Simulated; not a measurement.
# Sn_C in MgB2C2 (Pnnm), charge +1, part 3 of 3

Wanted: the geometry of Sn_C at charge +1 in MgB2C2 (Pnnm), and the states that it brings. We take a cell of 80 host atoms with 1 C taken out and 1 Sn put in.

Plane-wave PAW DFT, PBEsol; relaxation and single points of a defect supercell at fixed charge in a uniform background.

So far. Step 3 (Single point on the relaxed structure): Under PBEsol at one point at (¼, ¼, ¼), the highest filled state is spin up, spread over 25 of 80 atoms, and the lowest empty one, 0.18 eV above it, is spin down, spread over 24 of 80 atoms.

## Step 5: Another attempt

Level of this step: plane-wave DFT, PBEsol; single point of a charged defect supercell on the structure relaxed with PBEsol, settings changed.

The same state is set up once more, with less care.

Input file qp1_M1.try1/input.yaml:

```yaml
crystal:
  lattice:
    - [4.61704894, 7.17101119, 0.0]
    - [-4.61704894, 7.17101119, 0.0]
    - [0.0, 0.0, 11.06358464]
  atoms:
    - { symbol: Mg, position: [-0.00029295, 0.49358733, 0.12445372] }
    - { symbol: Mg, position: [0.50079366, -0.00778783, 0.12483568] }
[... 32 atom lines left out ...]
    - { symbol: C, position: [0.50269921, 0.2702589, 0.36916799] }
[... 6 atom lines left out ...]
    - { symbol: Mg, position: [0.48448136, 0.03753415, 0.62487089] }
[... 1 atom line left out ...]
    - { symbol: Mg, position: [0.41973785, 0.57668949, 0.49303679] }
    - { symbol: B, position: [0.30961451, 0.40790614, 0.62397718] }
[... 6 atom lines left out ...]
    - { symbol: B, position: [0.60897051, 0.16797645, 0.47519643] }
[... 2 atom lines left out ...]
    - { symbol: Sn, position: [0.62638095, 0.31871702, 0.62765651] }
[... 1 atom line left out ...]
    - { symbol: C, position: [0.22064605, 0.48350363, 0.49879623] }
    - { symbol: C, position: [0.72714157, -0.02016371, 0.49843168] }
[... 5 atom lines left out ...]
    - { symbol: Mg, position: [0.41133553, 0.58273822, 0.75526945] }
[... 7 atom lines left out ...]
    - { symbol: B, position: [0.61498378, 0.16498177, 0.77723764] }
[... 4 atom lines left out ...]
    - { symbol: C, position: [0.2198537, 0.4811555, 0.75009198] }
    - { symbol: C, position: [0.72704318, -0.02350425, 0.75160097] }
[... 1 atom line left out ...]
    - { symbol: C, position: [0.78051874, 0.5061505, 0.74947989] }
  host:
    repeats: [1, 1, 4]
    atoms:
      - { symbol: Mg, position: [0.0, 0.5, 0.5] }
      - { symbol: Mg, position: [0.5, 0.0, 0.5] }
      # ... 18 more atoms of the perfect host
total_charge: 1
basis:
  ecutwfc: 420
  xc_grid: 2
hamiltonian:
  xc: pbesol
kpoints:
  mp_grid: { grid: [1, 1, 1], shift: [0.25, 0.25, 0.25] }
magnetization:
  spin_polarized: true
  initial_magnetization: 1
  spin_locking: { lock_magnetization: hard }
scf:
  occupations: { method: fixed }
  max_iter: 75
output:
  forces: true
  eigenvalues: true
  charged_corrections:
    epsilon: [10.49, 6.47, 9.37]
    static_epsilon: [15.98, 10.31, 13.23]
    defect_position: [0.497092, 0.282568, 0.625]
```

Command:

```sh
dft run input.yaml --threads 2 --pin off --max-ram 3768MiB --backend cpu --events-out ev --progress --plain --runs-dir out
```

Numbers of over 12 decimals in the logs are rounded to 6 here.

The log of the run:

```text
[...]
Crystal: 80 atoms, lattice volume = 732.606 Å³
Basis set: ecut = 420 eV, 14317 PW (Γ), exchange–correlation on 120×120×150 points (8 copies of the dense FFT grid, shifted against one another)
Bands: 277, of which v1, the nominal top of the filled ones, is band 197 counted from 1 (196 counted from 0)
Symmetry: 1 space group operations
[...]
k-points: 1
[...]
Starting moments: Σ|m| = 1 μB on 80 of 80 sites
[...]
SCF iter   1: F=—  HF=-49011.040259 eV  |F-HF|=—  |Δ(HF+E_count)|=         —  Δρ=7.24e-2 (↑7.15e-2 ↓7.24e-2)  dr2=1.62e2  dr2_m=3.73e-2  M=1.000 μB ∫|m|=1.003 μB  β_m=0.30  ethr=3.10e-3  ⟨swp⟩=4.0  Hψ=2248  notcnv=0  defer=154
[...]
SCF iter  28: F=-48961.249525 eV  HF=-48961.249525 eV  |F-HF|=3.81e-9  |Δ(HF+E_count)|=   1.08e-9  Δρ=3.74e-7 (↑3.74e-7 ↓1.83e-7)  dr2=4.77e-9  dr2_m=1.84e-10  M=1.000 μB ∫|m|=1.244 μB  ethr=1.53e-12  ⟨swp⟩=3.0  Hψ=1127  notcnv=0
at 1 of the mixer's solves, the last at iteration 22, it left a direction of its history that read negative out of its fit and stepped the other way along it
SCF 1 converged in 28 iterations: F = -48961.249525 eV  dr2 = 4.77e-9
[...]
SCF converged after 28 iterations
[...]
Magnetization: 1.0000 μB (197.0000 up, 196.0000 down)
Absolute magnetization: 1.2462 μB (∫|ρ↑−ρ↓|, with the PAW one-centre terms)
[...]
Per-site moments (μB) at R_I (Å): [(-0.000996397, 0.957801), (0.00160808, 0.957730), (0.00361198, 0.955887), [... 77 left out ...]
Free energy (F): -48961.249525 eV
[...]
Internal energy: -48961.249525 eV  (E = F + TS)
E sigma→0 (E₀):  -48961.249525 eV
Fermi energy:    9.536251 (↑ 9.536251, ↓ 9.397764) eV
[...]
--- Forces (eV/Å), atoms counted from 1 ---
  atom   1  Mg     0.00916631     0.13924388     0.18411707
  atom   2  Mg     0.17027954     0.56512620     0.22048399
  [... 32 atoms left out ...]
  atom  35  C      0.17044670    -0.16051562    -0.69687163
  [... 6 atoms left out ...]
  atom  42  Mg    -0.00006776     0.67177393    -0.11934764
  [... 1 atom left out ...]
  atom  44  Mg     0.11439486    -0.29330806    -0.00942428
  atom  45  B     -0.21634911    -0.04065690    -0.04923518
  [... 6 atoms left out ...]
  atom  52  B     -0.47156087     0.70203879     0.59037858
  [... 2 atoms left out ...]
  atom  55  Sn    -0.24941193    -0.69787541     0.66295685
  [... 1 atom left out ...]
  atom  57  C     -0.03119415     0.02793358    -0.12753930
  [... 6 atoms left out ...]
  atom  64  Mg     0.24250023    -0.45126248     0.08539596
  [... 7 atoms left out ...]
  atom  72  B     -0.74883049     0.09389855     0.61111007
  [... 4 atoms left out ...]
  atom  77  C      0.95086317     0.30710721     0.15727607
  [... 3 atoms left out ...]
  max |Σ_I F_I| component: 2.74e-5 eV/Å
[...]
--- Band table (eV) ---
[...]
```

Wall time 2.7 min (2 threads of Arm Neoverse V1, shared host); peak memory 2.2 GiB; 5.2 min of CPU time.

The column dr2 measures how far the density is from self-consistency, as an energy; F and HF (Harris–Foulkes) agree once it is small.

The run finished. A setting was moved off its sound value on purpose, so it serves as a test and not as the result.

The fault put into the input: atoms that overlap.

What was changed: crystal.atoms[74].position = [0.24094638, 0.03032311, 0.87557925].

From the caveats of place-levels on the PBEsol run of this state at one point at (¼, ¼, ¼), each cut to its opening words:

- charge +1 (1 μB): how wide its charge is, is not read beside other atoms or cores, and a band state would take no correction
- charge +1 (1 μB): the far atoms show a dipole or second moment of the defect's charge, for which the correction takes or leaves out 0.051 eV: further moments aren't read, and [...]
- charge +1 (1 μB): flagged: stability check not made

## Step 6: Results

* charge: +1
* total moment: 1.00 μB, locked in the input
* energy gained in the first finished relaxation of this state as set up: 23.21 eV, from the randomly displaced start
* largest displacement from the ideal sites: 1.26 Å
* neighbours of Sn55: B 2.14, B 2.16, B 2.49, B 2.57, Mg 2.64, Mg 2.65 Å
* correction by place-levels, image charge and alignment (PBEsol): 0.59 eV
* move of Sn55 off its site: 1.26 Å
* highest filled state at the first k-point: spin up, spread over 25 of 80 atoms
* lowest empty state at the first k-point: 0.18 eV above it, spin down, spread over 24 of 80 atoms
* largest contact hyperfine coupling: 90 MHz (119Sn, Sn55)

**Reading.** At charge +1 the cell relaxes by 23.21 eV from its start (a figure that depends in part on that start) in its first finished relaxation; after the last one (PBEsol) atoms stand up to 1.26 Å from the ideal sites; at the first k-point the highest filled state is spread over 25 of 80 atoms and the lowest empty one lies 0.18 eV above it. place-levels (PBEsol) holds charge +1 at 1 μB, and puts (+1/0) at 0.07 eV above the valence top, with a gap of 1.22 eV. The energy fell by 23.214 eV from the randomly displaced start; against the sites as typed, Sn55 ends farthest off, by 1.26 Å, once the mean shift is taken out. Sn55 ends 1.26 Å from where it was put, so the defect's name tells the start alone. With the change (higher spin) the relaxation ends 0.956 eV above the first. Keep in mind: one k-point off the zone centre stands for the whole zone; the images are only 8.5 Å apart; PBEsol makes the gap too small and tends to spread out bound carriers; spin–orbit coupling, which can matter with heavy atoms, is left out.

[Logs are printed without paths, hosts, clocks, repeated set-up lines and the standing remarks that a program may print on its own settings, such as how far it seeks lower states.]

[Hosts, paths, dates, database ids (printed as entryN), source tags and the programs' standing remarks are cut or masked in the printed files.]

[A defect's name tells the site on which it was built; relaxed atoms can leave that site.]

[For some hosts the program warned that the k-mesh of the response run may be too coarse for force constants and the static dielectric constant; such warnings are not shown here.]
